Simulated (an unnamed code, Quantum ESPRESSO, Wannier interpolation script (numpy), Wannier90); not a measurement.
# Berry curvature and Hall response of CrO2, part 2 of 4

Wanted: a Wannier model of CrO2 with spin–orbit coupling, checked against the run, and its Hall response.

Quantum ESPRESSO and Wannier90; PBE, plane waves, spinors with spin–orbit coupling; Wannier interpolation.

So far. Step 2 (SCF on spinors): The run ends ferromagnetic, in the typed pattern.

## (6) Wannier90

Level of this step: PBE plane-wave DFT on spinors with spin-orbit coupling, PseudoDojo norm-conserving fully relativistic potentials; Wannier functions (Wannier90).

The subspace is chosen for smoothness across the zone with the frozen states kept; with no localisation steps the functions are the projections of the trial orbitals on that subspace.

The input, w.win:

```
num_wann = 56
num_bands = 86
exclude_bands = 1-16
dis_win_max = 36.06
dis_froz_max = 12.86
dis_num_iter = 40
dis_conv_tol = 1e-7
dis_mix_ratio = 0.8
num_iter = 0
conv_tol = 1e-6
conv_window = 4
num_print_cycles = 50
guiding_centres = true
spinors = true
spn_formatted = true
write_u_matrices = true
begin projections
f=0.000000,0.000000,0.000000:s;d
f=0.500000,0.500000,0.500000:s;d
f=0.301000,0.301000,0.000000:s;p
f=0.199000,0.801000,0.500000:s;p
f=0.699000,0.699000,0.000000:s;p
f=0.801000,0.199000,0.500000:s;p
end projections
begin unit_cell_cart
ang
 4.42100000 0.00000000 0.00000000
 0.00000000 4.42100000 0.00000000
 0.00000000 0.00000000 2.91700000
end unit_cell_cart
begin atoms_frac
Cr 0.00000000 0.00000000 0.00000000
Cr 0.50000000 0.50000000 0.50000000
O 0.30100000 0.30100000 0.00000000
O 0.19900000 0.80100000 0.50000000
O 0.69900000 0.69900000 0.00000000
O 0.80100000 0.19900000 0.50000000
end atoms_frac
mp_grid = 3 3 4
begin kpoints
 0.0000000000 0.0000000000 0.0000000000
 0.0000000000 0.0000000000 0.2500000000
 0.0000000000 0.0000000000 0.5000000000
 ... (the rest of the uniform mesh)
end kpoints
```

Launch:

```console
$ OMP_NUM_THREADS=1 mpirun -n 8 wannier90.x w > wannier90.out
```

The program printed:

```text
[excerpt: banners, tables of k-points and intermediate centres left out]
                                    SYSTEM
                                    ------
                              Lattice Vectors (Ang)
                    a_1     4.421000   0.000000   0.000000
                    a_2     0.000000   4.421000   0.000000
                    a_3     0.000000   0.000000   2.917000
                   Unit Cell Volume:      57.01347  (Ang^3)
                        Reciprocal-Space Vectors (Ang^-1)
                    b_1     1.421214   0.000000   0.000000
                    b_2     0.000000   1.421214   0.000000
                    b_3     0.000000   0.000000   2.153989
 *----------------------------------------------------------------------------*
 |   Site       Fractional Coordinate          Cartesian Coordinate (Ang)     |
 +----------------------------------------------------------------------------+
 | cr   1   0.00000   0.00000   0.00000   |    0.00000   0.00000   0.00000    |
 | cr   2   0.50000   0.50000   0.50000   |    2.21050   2.21050   1.45850    |
 | o    1   0.30100   0.30100   0.00000   |    1.33072   1.33072   0.00000    |
 | o    2   0.19900   0.80100   0.50000   |    0.87978   3.54122   1.45850    |
 | o    3   0.69900   0.69900   0.00000   |    3.09028   3.09028   0.00000    |
 | o    4   0.80100   0.19900   0.50000   |    3.54122   0.87978   1.45850    |
 *----------------------------------------------------------------------------*
                                ------------
                                K-POINT GRID
                                ------------
             Grid size =  3 x  3 x  4      Total points =   36
[... cut ...]
  WF centre and spread   24  (  2.210500,  2.210500,  1.458500 )     0.53507531
  WF centre and spread   25  (  1.333429,  1.333429,  0.000000 )     0.53881856
  WF centre and spread   26  (  1.333159,  1.333159, -0.000000 )     0.53529111
  WF centre and spread   27  (  1.329432,  1.329432, -0.000000 )     0.61203000
  WF centre and spread   28  (  1.327073,  1.327073, -0.000000 )     0.60046693
  WF centre and spread   29  (  1.333319,  1.334309, -0.000000 )     0.63195790
  WF centre and spread   30  (  1.333877,  1.335294,  0.000000 )     0.61355165
  WF centre and spread   31  (  1.334309,  1.333319,  0.000000 )     0.63195790
  WF centre and spread   32  (  1.335294,  1.333877, -0.000000 )     0.61355165
  WF centre and spread   33  (  0.877071,  3.543929,  1.458500 )     0.53882070
  WF centre and spread   34  (  0.877341,  3.543659,  1.458500 )     0.53529339
  WF centre and spread   35  (  0.881068,  3.539932,  1.458500 )     0.61202992
  WF centre and spread   36  (  0.883427,  3.537573,  1.458500 )     0.60046643
  WF centre and spread   37  (  0.877181,  3.544809,  1.458500 )     0.63197195
  WF centre and spread   38  (  0.876622,  3.545794,  1.458500 )     0.61356227
  WF centre and spread   39  (  0.876191,  3.543819,  1.458500 )     0.63197195
  WF centre and spread   40  (  0.875206,  3.544378,  1.458500 )     0.61356227
  WF centre and spread   41  (  3.087571,  3.087571,  0.000000 )     0.53881856
  WF centre and spread   42  (  3.087841,  3.087841, -0.000000 )     0.53529110
  WF centre and spread   43  (  3.091568,  3.091568, -0.000000 )     0.61202999
  WF centre and spread   44  (  3.093927,  3.093927, -0.000000 )     0.60046693
  WF centre and spread   45  (  3.087681,  3.086691, -0.000000 )     0.63195790
  WF centre and spread   46  (  3.087123,  3.085706,  0.000000 )     0.61355165
  WF centre and spread   47  (  3.086691,  3.087681,  0.000000 )     0.63195790
  WF centre and spread   48  (  3.085706,  3.087123, -0.000000 )     0.61355165
  WF centre and spread   49  (  3.543929,  0.877071,  1.458500 )     0.53882070
  WF centre and spread   50  (  3.543659,  0.877341,  1.458500 )     0.53529339
  WF centre and spread   51  (  3.539932,  0.881068,  1.458500 )     0.61202991
  WF centre and spread   52  (  3.537573,  0.883427,  1.458500 )     0.60046643
  WF centre and spread   53  (  3.543819,  0.876191,  1.458500 )     0.63197195
  WF centre and spread   54  (  3.544378,  0.875206,  1.458500 )     0.61356227
  WF centre and spread   55  (  3.544809,  0.877181,  1.458500 )     0.63197195
  WF centre and spread   56  (  3.545794,  0.876622,  1.458500 )     0.61356227
  Sum of centres and spreads ( 97.262000, 97.262000, 40.838000 )    37.64120772
         Spreads (Ang^2)       Omega I      =    28.641691904
        ================       Omega D      =     0.001562393
                               Omega OD     =     8.997953530
    Final Spread (Ang^2)       Omega Total  =    37.641207827
 Writing checkpoint file w.chk... done
 *---------------------------------------------------------------------------*
 |                               PLOTTING                                    |
 *---------------------------------------------------------------------------*
 *===========================================================================*
 *===========================================================================*
 All done: wannier90 exiting
```

This step gave:

* gauge-invariant spread: 28.64 Å²
* diagonal spread: 0.001562 Å²
* off-diagonal spread: 8.998 Å²
* total spread: 37.64 Å²

## (7) Check of the interpolation

Before any sum the model is held against the path.

The input, w.win:

```
(the same file with)
geninterp = true
```

Launch:

```console
$ OMP_NUM_THREADS=1 postw90.x w > geninterp.out
```

The program printed:

```text
[excerpt: banners, tables of k-points and intermediate centres left out]
                                    SYSTEM
                                    ------
                              Lattice Vectors (Ang)
                    a_1     4.421000   0.000000   0.000000
                    a_2     0.000000   4.421000   0.000000
                    a_3     0.000000   0.000000   2.917000
                   Unit Cell Volume:      57.01347  (Ang^3)
                        Reciprocal-Space Vectors (Ang^-1)
                    b_1     1.421214   0.000000   0.000000
                    b_2     0.000000   1.421214   0.000000
                    b_3     0.000000   0.000000   2.153989
 *----------------------------------------------------------------------------*
 |   Site       Fractional Coordinate          Cartesian Coordinate (Ang)     |
 +----------------------------------------------------------------------------+
 | cr   1   0.00000   0.00000   0.00000   |    0.00000   0.00000   0.00000    |
 | cr   2   0.50000   0.50000   0.50000   |    2.21050   2.21050   1.45850    |
 | o    1   0.30100   0.30100   0.00000   |    1.33072   1.33072   0.00000    |
 | o    2   0.19900   0.80100   0.50000   |    0.87978   3.54122   1.45850    |
 | o    3   0.69900   0.69900   0.00000   |    3.09028   3.09028   0.00000    |
 | o    4   0.80100   0.19900   0.50000   |    3.54122   0.87978   1.45850    |
 *----------------------------------------------------------------------------*
 *-------------------------------- POSTW90 -----------------------------------*
 |  Number of Wannier Functions               :                56             |
 |  Number of electrons per state             :                 1             |
 |  Scissor shift applied to conduction bands :             0.000             |
[... cut ...]
 *----------------------------------------------------------------------------*
 *----------------------------------------------------------------------------*
 *------------------------Generic Band Interpolation--------------------------*
 |  Compute Properties at given k-points      :                 T             |
 |  Calculate band gradients                  :                 F             |
 |  Write data into a single file             :                 T             |
 *----------------------------------------------------------------------------*
 *---------------------------------- K-MESH ----------------------------------*
 +----------------------------------------------------------------------------+
 |                    Distance to Nearest-Neighbour Shells                    |
 |                    ------------------------------------                    |
 |          Shell             Distance (Ang^-1)          Multiplicity         |
 |          -----             -----------------          ------------         |
 +----------------------------------------------------------------------------+
 | The b-vectors are chosen automatically                                     |
 | The following shells are used:                       1,  2                 |
 +----------------------------------------------------------------------------+
 |                        Shell   # Nearest-Neighbours                        |
 |                        -----   --------------------                        |
 |                          1               4                                 |
 |                          2               2                                 |
 +----------------------------------------------------------------------------+
 | Completeness relation is fully satisfied [Eq. (B1), PRB 56, 12847 (1997)]  |
 +----------------------------------------------------------------------------+
 |                  b_k Vectors (Ang^-1) and Weights (Ang^2)                  |
 |                  ----------------------------------------                  |
 |            No.         b_k(x)      b_k(y)      b_k(z)        w_b           |
 |            ---        --------------------------------     --------        |
 +----------------------------------------------------------------------------+
 |                           b_k Directions (Ang^-1)                          |
 |                           -----------------------                          |
 |            No.           x           y           z                         |
 |            ---        --------------------------------                     |
 +----------------------------------------------------------------------------+
 Reading restart information from file w.chk :
 written on   at 01:02:29 ... done
 *---------------------------------------------------------------------------*
 |                      Generic Band Interpolation routines                  |
 *---------------------------------------------------------------------------*
 |                                All done.                                  |
 *---------------------------------------------------------------------------*
 *===========================================================================*
 *===========================================================================*
 All done: postw90 exiting
[key lines of the parts left out:]
|  Fermi energy (eV)                         :             0.000             |
```

Wannier model against the run's bands. The electronic bands at the labelled points (eV, zero at the Fermi level; # counts the bands kept):

```
  point    #23    #24    #25    #26    #27   #28   #29   #30
      Γ  -1.21  -1.19  -1.17  -0.94  -0.61  1.09  1.17  1.20
halfway  -0.97  -0.83  -0.81  -0.50  -0.37  0.95  1.44  1.50
      X  -0.86  -0.86  -0.30  -0.30   0.34  0.34  1.79  1.79
halfway  -1.06  -1.06  -0.68  -0.68   0.69  0.69  1.52  1.52
      M  -1.56  -1.56  -1.15  -1.15   0.92  0.92  1.15  1.15
halfway  -1.29  -1.16  -0.81  -0.27   0.17  0.95  1.21  1.45
      Γ  -1.21  -1.19  -1.17  -0.94  -0.61  1.09  1.17  1.20
halfway  -0.96  -0.80  -0.66   0.22   0.22  0.88  1.11  1.72
      Z  -0.71  -0.71   0.04   0.04   0.73  0.73  1.86  1.86
halfway  -0.72  -0.72  -0.47  -0.47   0.85  0.85  1.41  1.41
      R  -1.47  -1.47  -0.71  -0.71   0.87  0.87  0.94  0.94
```

The same for DFT:

```
point    #23    #24    #25    #26    #27   #28   #29   #30
    Γ  -1.21  -1.19  -1.17  -0.94  -0.61  1.09  1.17  1.20
    X  -0.86  -0.86  -0.31  -0.31   0.34  0.34  1.79  1.79
    M  -1.56  -1.56  -1.15  -1.15   0.91  0.91  1.16  1.16
    Γ  -1.21  -1.19  -1.17  -0.94  -0.61  1.09  1.17  1.20
    Z  -0.71  -0.71   0.04   0.04   0.73  0.73  1.86  1.86
    R  -1.46  -1.46  -0.71  -0.71   0.88  0.88  0.94  0.94
```

This step gave:

| Quantity | Value |
| --- | --- |
| miss along the path near the Fermi energy, r.m.s. | 0.0023 eV |
| miss along the path near the Fermi energy, largest | 0.0196 eV |

## (8) Hall conductivity by postw90

postw90 sums the same curvature point by point at zero temperature, here on a coarse mesh as a check of size and sign.

The input, w.win:

```
(the same file with)
berry = true
berry_task = ahc
berry_kmesh = 18 18 24
berry_curv_adpt_kmesh = 5
berry_curv_adpt_kmesh_thresh = 100
fermi_energy_min = 9.8560
fermi_energy_max = 11.8560
fermi_energy_step = 0.1
```

Launch:

```console
$ OMP_NUM_THREADS=1 mpirun -n 8 postw90.x w > ahc.out
```

The program printed:

```text
[excerpt: banners, tables of k-points and intermediate centres left out]
                                    SYSTEM
                                    ------
                              Lattice Vectors (Ang)
                    a_1     4.421000   0.000000   0.000000
                    a_2     0.000000   4.421000   0.000000
                    a_3     0.000000   0.000000   2.917000
                   Unit Cell Volume:      57.01347  (Ang^3)
                        Reciprocal-Space Vectors (Ang^-1)
                    b_1     1.421214   0.000000   0.000000
                    b_2     0.000000   1.421214   0.000000
                    b_3     0.000000   0.000000   2.153989
 *----------------------------------------------------------------------------*
 |   Site       Fractional Coordinate          Cartesian Coordinate (Ang)     |
 +----------------------------------------------------------------------------+
 | cr   1   0.00000   0.00000   0.00000   |    0.00000   0.00000   0.00000    |
 | cr   2   0.50000   0.50000   0.50000   |    2.21050   2.21050   1.45850    |
 | o    1   0.30100   0.30100   0.00000   |    1.33072   1.33072   0.00000    |
 | o    2   0.19900   0.80100   0.50000   |    0.87978   3.54122   1.45850    |
 | o    3   0.69900   0.69900   0.00000   |    3.09028   3.09028   0.00000    |
 | o    4   0.80100   0.19900   0.50000   |    3.54122   0.87978   1.45850    |
 *----------------------------------------------------------------------------*
 *-------------------------------- POSTW90 -----------------------------------*
 |  Number of Wannier Functions               :                56             |
 |  Number of electrons per state             :                 1             |
 |  Scissor shift applied to conduction bands :             0.000             |
[... cut ...]
 ==========     0.0000    -0.0000    36.9382
 Fermi energy (ev):   10.8560
  Points triggering refinement:    0( 0.00%)
 AHC (S/cm)       x          y          z
 ==========     0.0000    -0.0000    16.8454
 Fermi energy (ev):   10.9560
  Points triggering refinement:   12( 0.15%)
 AHC (S/cm)       x          y          z
 ==========    -0.0059    -0.0005    10.4324
 Fermi energy (ev):   11.0560
  Points triggering refinement:    0( 0.00%)
 AHC (S/cm)       x          y          z
 ==========     0.0000    -0.0000    20.6754
 Fermi energy (ev):   11.1560
  Points triggering refinement:    0( 0.00%)
 AHC (S/cm)       x          y          z
 ==========     0.0000    -0.0000    10.5354
 Fermi energy (ev):   11.2560
  Points triggering refinement:    0( 0.00%)
 AHC (S/cm)       x          y          z
 ==========     0.0000    -0.0000     9.2162
 Fermi energy (ev):   11.3560
  Points triggering refinement:    0( 0.00%)
 AHC (S/cm)       x          y          z
 ==========     0.0000    -0.0000     7.8665
 Fermi energy (ev):   11.4560
  Points triggering refinement:    0( 0.00%)
 AHC (S/cm)       x          y          z
 ==========     0.0000    -0.0000     8.3140
 Fermi energy (ev):   11.5560
  Points triggering refinement:    0( 0.00%)
 AHC (S/cm)       x          y          z
 ==========     0.0000    -0.0000     8.7290
 Fermi energy (ev):   11.6560
  Points triggering refinement:    0( 0.00%)
 AHC (S/cm)       x          y          z
 ==========    -0.0000    -0.0000     2.8428
 Fermi energy (ev):   11.7560
  Points triggering refinement:    8( 0.10%)
 AHC (S/cm)       x          y          z
 ==========    -0.0000    -0.0000    -2.1187
 Fermi energy (ev):   11.8560
  Points triggering refinement:    0( 0.00%)
 AHC (S/cm)       x          y          z
 ==========     0.0000    -0.0000     0.1566
 *===========================================================================*
 *===========================================================================*
 All done: postw90 exiting
```

Hardware: 8 MPI ranks.

T = 0 K, mesh [18, 18, 24]. Anomalous Hall conductivity, xy against shift of the Fermi energy, zero at the Fermi energy typed for the model:

```
shift of the Fermi energy (eV)  anomalous Hall conductivity, xy (S/cm)
                        -1.000                                   -25.5
                        -0.900                                     -79
                        -0.800                                    -1.9
                        -0.700                                   -37.5
                        -0.600                                     258
                        -0.500                                     425
                        -0.400                                     322
                        -0.300                                     290
                        -0.200                                     118
                        -0.100                                    36.9
                         0.000                                    16.8
                         0.100                                    10.4
                         0.200                                    20.7
                         0.300                                    10.5
                         0.400                                     9.2
                         0.500                                     7.9
                         0.600                                     8.3
                         0.700                                     8.7
                         0.800                                     2.8
                         0.900                                    -2.1
                         1.000                                     0.2
```

The scan is centred on the Fermi energy typed for the model. At zero temperature and on this coarse mesh it is a rough check: at zero shift it gives (0, 0, 17) S/cm, and the dense sum at 300 K, made further on, gives (0, 0, 26) at a Fermi energy moved by -18 meV.

[end of part 2 of 4]

[Logs and program files are shortened in this print: banners, set-up blocks, solver, clock and traceback lines can be left out without a mark of their own.]

[Logs are printed without paths, hosts, clocks, repeated set-up lines and the standing remarks that a program may print on its own settings, such as how far it seeks lower states.]

[Hosts, paths, dates, database ids (printed as entryN), source tags and the programs' standing remarks are cut or masked in the printed files.]

[Where a cell is said to come from a database of computed structures, the database is the Materials Project.]

[Lattice constants of own cells that a recipe calls measured were typed without a cited source.]

[This study's Quantum ESPRESSO runs used version 7.5.]
